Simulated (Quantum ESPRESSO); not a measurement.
# Zr L₃ ELNES/XANES of ZrCl (P-3m1) from DFT, part 3 of 4

Aim: the near-edge shape at the Zr L₃ edge of ZrCl (P-3m1), and what the core hole does to it.

Quantum ESPRESSO 7.5; X-ray absorption near-edge structure, plane-wave PAW PBEsol, one-electron final states by a Lanczos continued fraction.

So far. Step 2 (The field without a hole): The mesh shows no gap, so the system is treated as a metal and the core electron is put at the Fermi level (neutral cell). Step 3 (Spectrum without a core hole, Zr atom 1): Main maxima below 30 eV (height): 3.6 eV (2.91) and 10.6 eV (0.78). At an L edge the dipole rule selects empty d (and weakly s) states on the absorber, and the strong line at the onset measures the empty part of its d band.

## 7. Spectrum with XCH, Zr atom 1

The Lanczos recursion gives the spectrum without computing empty bands; each polarisation needs a run of its own on the full k mesh. xe0 is set between filled and empty states, and states below it are cut, here at the Fermi level, which holds the excited electron. The file of filecore holds the core orbital, taken from the hole-free data set.

File xspectra.in:

```
&input_xspectra
   calculation='xanes_dipole', edge='L3'
   prefix='x', outdir='tmp', xiabs=1, xe0=9.5488
   xonly_plot=.false., x_save_file='xanes.sav'
   xniter=3000, xcheck_conv=20, xerror=0.005
   xcoordcrys=.false., xepsilon(1)=1, xepsilon(2)=0, xepsilon(3)=0
/
&plot
   xnepoint=413, xemin=-10, xemax=45, terminator=.true., cut_occ_states=.true.
   xgamma=0.4
/
&pseudos
   filecore='../Zr.wfc'
/
&cut_occ
   cut_desmooth=0.1, cut_stepl=0.05, cut_stepu=0.05, cut_ierror=1e-5
/
5 5 3 0 0 0
```

xspectra_1.in, as its differences from xspectra.in of step 7:

```diff
@@ -5,3 +5,3 @@
    xniter=3000, xcheck_conv=20, xerror=0.005
-   xcoordcrys=.false., xepsilon(1)=1, xepsilon(2)=0, xepsilon(3)=0
+   xcoordcrys=.false., xepsilon(1)=0, xepsilon(2)=0, xepsilon(3)=1
 /
```

The run is started by

```bash
$ OMP_NUM_THREADS=1 mpirun --oversubscribe --bind-to none -np 4 xspectra.x -nk 4 -in xspectra.in > xspectra.out
```

The program printed:

```text
     [... banner and references ...]
Reading input_file

     calculation: xanes_dipole

     xepsilon  [cartesian coordinates]:   1.000000   0.000000   0.000000

     xonly_plot: FALSE
        => complete calculation: Lanczos + spectrum plot

     filecore (core-wavefunction file): ../Zr.wfc

     main plot parameters:
        cut_occ_states: TRUE
        gamma_mode:  constant
        -> using xgamma [eV]:  0.40
        xemin [eV]: -10.00
        xemax [eV]:  45.00
        xnepoint:  413
        xe0 [eV]:   9.548800 (energy zero read in input file)

     WARNING: variable ef_r is obsolete

                      Reading SCF save directory: x.save

     tmp/x.save/

     Exchange-correlation= PBESOL
                           (   1   4  10   8   0   0   0)

     G-vector sticks info

                           Getting the Fermi energy

     From SCF save directory:
        ehomo [eV]:    9.8782 (highest occupied level)
        elumo [eV]:    9.9325 (lowest occupied level)
        ef    [eV]:    9.8782

     -> ef (in eV) will be written in x_save_file

                           Energy zero of the spectrum

     -> ef will NOT be used as energy zero of the spectrum
       (because xe0 read in input file)

     G-vector sticks info

     bravais-lattice index     =            0
     lattice parameter (alat)  =      10.9558  a.u.
     unit-cell volume          =    1879.5009 (a.u.)^3
     number of atoms/cell      =           12
     number of atomic types    =            3
     number of electrons       =       115.00
     number of Kohn-Sham states=           71
     kinetic-energy cutoff     =      46.0000  Ry
     charge density cutoff     =     350.0000  Ry
     Exchange-correlation= PBESOL
                           (   1   4  10   8   0   0   0)

     celldm(1)=  10.955762  celldm(2)=   0.000000  celldm(3)=   0.000000
     celldm(4)=   0.000000  celldm(5)=   0.000000  celldm(6)=   0.000000

     crystal axes: (cart. coord. in units of alat)
               a(1) = (   0.866025   0.500000   0.000000 )
               a(2) = (   0.000000  -1.000000   0.000000 )
               a(3) = (   0.000000   0.000000  -1.650381 )

     reciprocal axes: (cart. coord. in units 2 pi/alat)
               b(1) = (  1.154701  0.000000  0.000000 )
               b(2) = (  0.577350 -1.000000  0.000000 )
               b(3) = (  0.000000  0.000000 -0.605921 )

     PseudoPot. #1 for Zr:     Pseudo is Projector augmented-wave + core cor, Zval = 13.0

     PseudoPot. #2 for Zr:     Pseudo is Projector augmented-wave + core cor, Zval = 12.0

     PseudoPot. #3 for Cl:     Pseudo is Projector augmented-wave + core cor, Zval =  7.0

     atomic species   valence    mass     pseudopotential
     Zr0              13.00     1.00000     Zr( 1.00)
     Zr               12.00     1.00000     Zr( 1.00)
     Cl                7.00     1.00000     Cl( 1.00)

      6 Sym. Ops. (no inversion) found

   Cartesian axes

     site n.     atom                  positions (alat units)
         1        Zr0    tau(   1) = (   0.0000000  -0.6666667  -1.0415968  )
         2        Zr     tau(   2) = (   0.2886751  -0.1666667  -1.0415968  )
         3        Zr     tau(   3) = (   0.5773503   0.3333333  -1.0415968  )
         4        Zr     tau(   4) = (   0.2886751   0.1666667  -0.6087839  )
         5        Zr     tau(   5) = (   0.5773503  -0.3333333  -0.6087839  )
         6        Zr     tau(   6) = (   0.0000000  -0.3333333  -0.6087839  )
         7        Cl     tau(   7) = (   0.0000000  -0.6666667  -0.2986336  )
         8        Cl     tau(   8) = (   0.2886751  -0.1666667  -0.2986336  )
         9        Cl     tau(   9) = (   0.5773503   0.3333333  -0.2986336  )
        10        Cl     tau(  10) = (   0.2886751   0.1666667  -1.3517471  )
        11        Cl     tau(  11) = (   0.5773503  -0.3333333  -1.3517471  )
        12        Cl     tau(  12) = (   0.0000000  -0.3333333  -1.3517471  )

     number of k points=    75  Marzari-Vanderbilt smearing, width (Ry)=  0.0150
[...]
k(    5) = (   0.1154701  -0.2000000  -0.2019736), wk =   0.0266667
[...]
k(   73) = (   1.3856406  -0.8000000   0.0000000), wk =   0.0266667
        k(   74) = (   1.3856406  -0.8000000  -0.2019736), wk =   0.0266667
        k(   75) = (   1.3856406  -0.8000000  -0.4039472), wk =   0.0266667

     Dense  grid:   207959 G-vectors     FFT dimensions: (  72,  72, 108)

     Smooth grid:    79297 G-vectors     FFT dimensions: (  48,  48,  80)

     The potential is recalculated from file :
     tmp/x.save/charge-density

     Starting wfcs are  102 atomic wfcs
     Checking if some PAW data can be deallocated...

               Reading core wavefunction file for the absorbing atom

     ../Zr.wfc successfully read

                              Attributing the PAW radii
                     for the absorbing atom [units: Bohr radius]

        PAW proj 1: r_paw(l= 0)= 1.95  (1.5*r_cut)
        PAW proj 2: r_paw(l= 0)= 1.95  (1.5*r_cut)
        PAW proj 3: r_paw(l= 1)= 2.25  (1.5*r_cut)
        PAW proj 4: r_paw(l= 1)= 2.25  (1.5*r_cut)
        PAW proj 5: r_paw(l= 2)= 2.40  (1.5*r_cut)
        PAW proj 6: r_paw(l= 2)= 2.40  (1.5*r_cut)

        NB: The calculation will not necessary use all these r_paw values.
            - For a edge in the electric-dipole approximation,
              only the r_paw(l=1) values are used.
            - For a K edge in the electric-quadrupole approximation,
              only the r_paw(l=2) values are used.

            - For a L2 or L3 edge in the electric-quadrupole approximation,

              all projectors (s, p and d) are used.

                          Starting XANES calculation
                     in the electric dipole approximation
     Method of calculation based on the Lanczos recursion algorithm
        - STEP 1: Construction of a kpoint-dependent Lanczos basis,
          in which the Hamiltonian is tridiagonal (each 'iter'
          corresponds to the calculation of one more Lanczos vector)
        - STEP 2: Calculation of the cross-section as a continued fraction
          averaged over the k-points.

     ... Begin STEP 1 ...

        Radial transition matrix element(s) used in the calculation of the
        initial vector of the Lanczos basis (|tilde{phi}_abs> normalized)
l =  2    Radial matrix element proj. ( 1)=    0.03011818
l =  2    Radial matrix element proj. ( 2)=    0.03589613
l =  0    Radial matrix element proj. ( 1)=    0.00969368
l =  0    Radial matrix element proj. ( 2)=    0.01109898
NB: the    19 k-point are not all listed below because npool=  4

               Lanczos Number                 1  of            4

        |-------------------------------------------------------------
        ! k-point #     1:  ( 0.0000,  0.0000,  0.0000),  0.0267,   1
        |-------------------------------------------------------------
        |   Norm of the initial Lanczos vector: 0.21148372E-01
        |   Estimated error at iter     20:   1.00604571
        |   Estimated error at iter     40:   0.24843609
        |   Estimated error at iter     60:   0.22753418
        |   Estimated error at iter     80:   0.28617485
        |   Estimated error at iter    100:   0.23706474
[...]
!   => CONVERGED at iter    520 with error=  0.00429724
        |-------------------------------------------------------------
        ! k-point #     2:  ( 0.0000,  0.0000, -0.2020),  0.0267,   1
        |-------------------------------------------------------------
        |   Norm of the initial Lanczos vector: 0.21148345E-01
[...]
|   Estimated error at iter    440:   0.00891460
        |   Estimated error at iter    460:   0.00783579
        |   Estimated error at iter    480:   0.01677918
        !   => CONVERGED at iter    500 with error=  0.00469096
        |-------------------------------------------------------------
     [... 73 further k-points ...]
        ! k-point #    19:  ( 0.3464, -0.2000,  0.0000),  0.0267,   1
        |-------------------------------------------------------------
        |   Norm of the initial Lanczos vector: 0.21148475E-01

     Results of STEP 1 successfully written in x_save_file
     x_save_file name:
     ->  xanes.sav
     x_save_file version:  2

     ... End STEP 1 ...

     ... Begin STEP 2 ...

     The spectrum is calculated using the following parameters:
        xe0 [eV]:    9.5488
        the occupied states are elimintate from the spectrum
        xemin [eV]: -10.00
        xemax [eV]:  45.00
        xnepoint:  413
        constant broadening parameter [eV]:    0.400
        Core level energy [eV]:  -2223.
         (from electron binding energy of neutral atoms in X-ray data booklet)

     Cross-section successfully written in xanes.dat

     ... End STEP 2 ...

                                END JOB XSpectra
```

Run time: 9.9 min. Hardware: 4 MPI ranks of Arm Neoverse V2, shared host; peak memory 0.27 GiB.

The Zr L₃ spectrum, Zr atom 1, excited-electron core hole (neutral cell) (energy from the energy zero of the input (xe0, at the border of filled and empty states); intensity scaled to a mean of 1 over the first 20 eV; folded afterwards to Lorentzian half width 0.79 eV up to 4 eV, rising linearly to 1.75 eV at 25 eV; the points at xe0, where the cut of filled states can leave a spike, are interpolated; polarised curves are means over the symmetry-equivalent atoms):

```
E (eV)  isotropic  ε ⊥ c  ε ∥ c
  -2.0       0.28   0.28   0.28
  -1.5       0.37   0.38   0.37
  -1.0       0.54   0.55   0.53
  -0.5       0.86   0.87   0.84
   0.0       1.41   1.42   1.38
   0.5       1.99   1.98   2.01
   1.0       2.37   2.32   2.45
   1.5       2.58   2.56   2.62
   2.0       2.85   2.83   2.88
   2.5       2.87   2.81   2.99
   3.0       2.59   2.53   2.71
   3.5       2.20   2.18   2.23
   4.0       1.64   1.67   1.59
   4.5       1.14   1.17   1.07
   5.0       0.88   0.90   0.82
   5.5       0.77   0.79   0.72
   6.0       0.72   0.73   0.70
   6.5       0.68   0.67   0.69
   7.0       0.64   0.63   0.67
   7.5       0.62   0.60   0.65
   8.0       0.63   0.62   0.66
   8.5       0.66   0.65   0.68
   9.0       0.68   0.68   0.67
   9.5       0.68   0.70   0.65
  10.0       0.70   0.72   0.65
  10.5       0.71   0.73   0.66
  11.0       0.70   0.71   0.67
  11.5       0.70   0.70   0.68
  12.0       0.69   0.69   0.69
  12.5       0.66   0.65   0.67
  13.0       0.61   0.60   0.62
  13.5       0.56   0.56   0.58
  14.0       0.53   0.52   0.54
  14.5       0.51   0.51   0.51
  15.0       0.50   0.50   0.50
  15.5       0.50   0.51   0.49
  16.0       0.51   0.52   0.50
  16.5       0.52   0.53   0.50
  17.0       0.53   0.54   0.51
  17.5       0.54   0.55   0.52
  18.0       0.55   0.56   0.53
  18.5       0.56   0.57   0.55
  19.0       0.57   0.57   0.56
  19.5       0.57   0.57   0.57
  20.0       0.56   0.56   0.57
  20.5       0.56   0.55   0.57
  21.0       0.55   0.54   0.57
  21.5       0.55   0.54   0.57
  22.0       0.55   0.54   0.57
  22.5       0.55   0.54   0.57
  23.0       0.55   0.54   0.56
  23.5       0.54   0.53   0.55
  24.0       0.53   0.52   0.54
  24.5       0.52   0.51   0.52
  25.0       0.51   0.50   0.51
  25.5       0.50   0.50   0.50
  26.0       0.49   0.50   0.49
  26.5       0.49   0.49   0.48
  27.0       0.49   0.49   0.48
  27.5       0.49   0.49   0.48
  28.0       0.49   0.49   0.48
  28.5       0.49   0.50   0.49
  29.0       0.50   0.50   0.50
  29.5       0.50   0.50   0.51
  30.0       0.51   0.51   0.51
  30.5       0.51   0.51   0.51
  31.0       0.51   0.51   0.52
  31.5       0.51   0.51   0.51
  32.0       0.50   0.50   0.51
```

Main maxima below 30 eV (height): 2.3 eV (2.92), 10.4 eV (0.71) and 19.1 eV (0.57). 

## 8. The atom with a core hole

The transition-state run needs a data set with half a core electron removed.

File Zr.pbesol-spn-kjpaw-2phch.ld1.in:

```
&input
   title='Zr', zed=40., rel=1, iswitch=3, dft='PBESOL',
   config='1s2 2s2 2p5.5 3s2 3p6 3d10 4s2 4p6 5s2 5p0 4d2.5'
/
&inputp
   file_pseudopw='Zr.pbesol-spn-kjpaw-2phch.UPF', author='',
   lpaw=.true.,
   pseudotype=3,
   lloc=-1,
   rcloc=1.5,
   which_augfun='PSQ',
   rmatch_augfun_nc=.true.,
   nlcc=.true.,
   new_core_ps=.true.,
   rcore=1.2,
   tm=.true.,
   zval=12.5,
   lgipaw_reconstruction=.true., use_paw_as_gipaw=.true.
/
6
4S  1  0  2.00  0.00  1.08  1.30  0.0
5S  2  0  2.00  0.00  1.08  1.30  0.0
4P  2  1  6.00  0.00  1.08  1.50  0.0
5P  3  1  0.00  0.00  1.08  1.50  0.0
4D  3  2  2.50  0.00  1.08  1.60  0.0
4D  3  2  0.00  0.50  1.08  1.60  0.0
```

The run is started by

```bash
$ ld1.x < Zr.pbesol-spn-kjpaw-2phch.ld1.in > Zr.pbesol-spn-kjpaw-2phch.ld1.out
```

The program printed:

```text
     [... banner and references ...]
PAW data will be used for GIPAW calculation
     --------------------------- All-electron run ----------------------------

     Zr
     scalar relativistic calculation

     atomic number is 40.00
     dft =PBESOL   lsd =0 sic =0 latt =0  beta=0.20 tr2=1.0E-14
     Exchange-correlation= PBESOL
                           (   1   4  10   8   0   0   0)
     mesh =1225 r(mesh) = 100.59681 a.u. xmin = -7.00 dx = 0.01250
     1 Ry =  13.60569312 eV, c = 137.03599908

     n l     nl                  e(Ry)          e(Ha)          e(eV)
[...]
3 2     4D   1( 2.50)       -0.31366       -0.31364       -0.00002

     eps = 5.2E-15  iter = 14

     Etot =   -7111.416685 Ry,   -3555.708343 Ha,  -96755.753089 eV
     Etotps =  -307.011451 Ry,    -153.505726 Ha,   -4177.103589 eV

     Ekin =     148.836597 Ry,      74.418299 Ha,    2025.025071 eV
     Encl =    -317.817057 Ry,    -158.908529 Ha,   -4324.121350 eV
     Ehrt =      81.895705 Ry,      40.947853 Ha,    1114.247835 eV
     Ecxc =    -219.926697 Ry,    -109.963348 Ha,   -2992.255145 eV
     (Ecc =      -4.110880 Ry,      -2.055440 Ha,     -55.931369 eV)

     ---------------------- End of pseudopotential test ----------------------
```

Run time: 0.78 s. Hardware: 1 MPI rank; peak memory 0.13 GiB.

## 9. Supercell with HCH, Zr atom 1

The holes are 5.8 Å apart. Half a hole is Slater's transition state, a compromise that weakens the attraction.

Changed against the first core-hole run: core hole from full to half.

File scf.in:

```
&control
   calculation='scf', prefix='x', pseudo_dir='../pp', outdir='tmp', tprnfor=.true.
/
&system
   ibrav=0, nat=12, ntyp=3, nbnd=70
   ecutwfc=46, ecutrho=350
   occupations='smearing', smearing='mv', degauss=0.015
   tot_charge=0.5
/
&electrons
   conv_thr=1.2e-07, electron_maxstep=120
   mixing_beta=0.5
/
ATOMIC_SPECIES
Zr0 1.0 Zr.pbesol-spn-kjpaw-2phch.UPF
Zr 1.0 Zr.pbesol-spn-kjpaw.UPF
Cl 1.0 Cl.pbesol-nl-kjpaw.UPF
CELL_PARAMETERS angstrom
  5.02081657 2.89876980 0.00000000
  0.00000000 -5.79753960 0.00000000
  0.00000000 0.00000000 -9.56814730
ATOMIC_POSITIONS crystal
Zr0  0.00000000 0.66666667 0.63112519
Zr   0.33333333 0.33333333 0.63112519
Zr   0.66666667 0.00000000 0.63112519
Zr   0.33333333 0.00000000 0.36887481
Zr   0.66666667 0.66666667 0.36887481
Zr   0.00000000 0.33333333 0.36887481
Cl   0.00000000 0.66666667 0.18094830
Cl   0.33333333 0.33333333 0.18094830
Cl   0.66666667 0.00000000 0.18094830
Cl   0.33333333 0.00000000 0.81905170
Cl   0.66666667 0.66666667 0.81905170
Cl   0.00000000 0.33333333 0.81905170
K_POINTS automatic
5 5 3 0 0 0
```

The run is started by

```bash
$ OMP_NUM_THREADS=1 mpirun --oversubscribe --bind-to none -np 4 pw.x -nk 4 -in scf.in > scf.out
```

The program printed:

```text
     [... banner and references ...]
[banner, memory and clock lines left out]
using ibrav=0 with symmetry is DISCOURAGED, use correct ibrav instead

     G-vector sticks info

     bravais-lattice index     =            0
     lattice parameter (alat)  =      10.9558  a.u.
     unit-cell volume          =    1879.5009 (a.u.)^3
     number of atoms/cell      =           12
     number of atomic types    =            3
     number of electrons       =       114.00
     number of Kohn-Sham states=           70
     kinetic-energy cutoff     =      46.0000  Ry
     charge density cutoff     =     350.0000  Ry
     scf convergence threshold =      1.2E-07
     mixing beta               =       0.5000
     number of iterations used =            8  plain     mixing
     Exchange-correlation= SLA  PW   PSX  PSC
                           (   1   4  10   8   0   0   0)

     celldm(1)=  10.955762  celldm(2)=   0.000000  celldm(3)=   0.000000
     celldm(4)=   0.000000  celldm(5)=   0.000000  celldm(6)=   0.000000

     crystal axes: (cart. coord. in units of alat)
               a(1) = (   0.866025   0.500000   0.000000 )
               a(2) = (   0.000000  -1.000000   0.000000 )
               a(3) = (   0.000000   0.000000  -1.650381 )

     reciprocal axes: (cart. coord. in units 2 pi/alat)
               b(1) = (  1.154701  0.000000  0.000000 )
               b(2) = (  0.577350 -1.000000  0.000000 )
               b(3) = (  0.000000  0.000000 -0.605921 )

     PseudoPot. #1 for Zr:     Pseudo is Projector augmented-wave + core cor, Zval = 12.5

     PseudoPot. #2 for Zr:     Pseudo is Projector augmented-wave + core cor, Zval = 12.0

[...]
Davidson diagonalization with overlap
     ethr =  4.35E-10,  avg # of iterations =  2.7

     End of self-consistent calculation

          k = 0.0000 0.0000 0.0000 (  9909 PWs)   bands (ev):

   -41.9146 -39.6552 -39.5875 -39.5711 -39.5711 -39.5661 -19.5322 -19.4813
   -19.4813 -17.9627 -17.8921 -17.8664 -17.8664 -17.7854 -17.7505 -17.7505
   -17.5980 -17.5980 -17.5533 -17.5434 -17.5045 -17.5045 -17.4111 -17.4111
[...]
6.9571   8.0666   8.0666   8.1056   8.6837   8.6837   8.7131   8.7499
    10.0130  10.0754  10.0754  10.3183  10.3183  10.3983  10.3983  10.4842
    10.4842  12.0932  12.0933  12.4709  12.5415  12.5416

     [... bands of 11 further k-points ...]

     the Fermi energy is     9.4142 ev

!    total energy              =   -2292.12977916 Ry
     total all-electron energy =    -48610.992697 Ry
     estimated scf accuracy    <       0.00000006 Ry
     smearing contrib. (-TS)   =      -0.00446043 Ry
     internal energy E=F+TS    =   -2292.12531873 Ry

     The total energy is F=E-TS. E is the sum of the following terms:
     one-electron contribution =    -320.82659521 Ry
     hartree contribution      =     209.23969458 Ry
     xc contribution           =    -147.74389253 Ry
     ewald contribution        =    -512.26226239 Ry
     one-center paw contrib.   =   -1520.53226318 Ry

     convergence has been achieved in  12 iterations

     Forces acting on atoms (cartesian axes, Ry/au):

     atom    1 type  1   force =     0.00000000    0.00000000   -0.00053555
     atom    2 type  2   force =     0.00000000    0.00000000   -0.01701943
     atom    3 type  2   force =     0.00000000    0.00000000   -0.01701943
[...]
atom   11 type  3   force =     0.00389676    0.00224980    0.02174493
     atom   12 type  3   force =     0.00000000   -0.00449959    0.02174493

     Total force =     0.052995     Total SCF correction =     0.001349

     XML data file, charge density, pseudopotentials, collected wavefunctions
```

The job ended after 68 s (4 MPI ranks; peak memory 0.42 GiB; 4.5 min of CPU time).

Energy with the hole: -661386.249 eV, cores included.

[end of part 3 of 4]

[Banner, clock and machine lines of the logs are left out without a mark of their own.]

[Logs are printed without paths, hosts, clocks, repeated set-up lines and the standing remarks that a program may print on its own settings, such as how far it seeks lower states.]

[Hosts, paths, dates, database ids (printed as entryN), source tags and the programs' standing remarks are cut or masked in the printed files.]

[Lists of maxima count a maximum above −3 eV only where it reaches 4 % of the highest in the window and stands out from its surroundings by 2 % of it (1.5 % where it reaches 55 %); shoulders and weaker maxima are passed over, and of the rest the first, up to two pre-edge ones and the few strongest are named.]
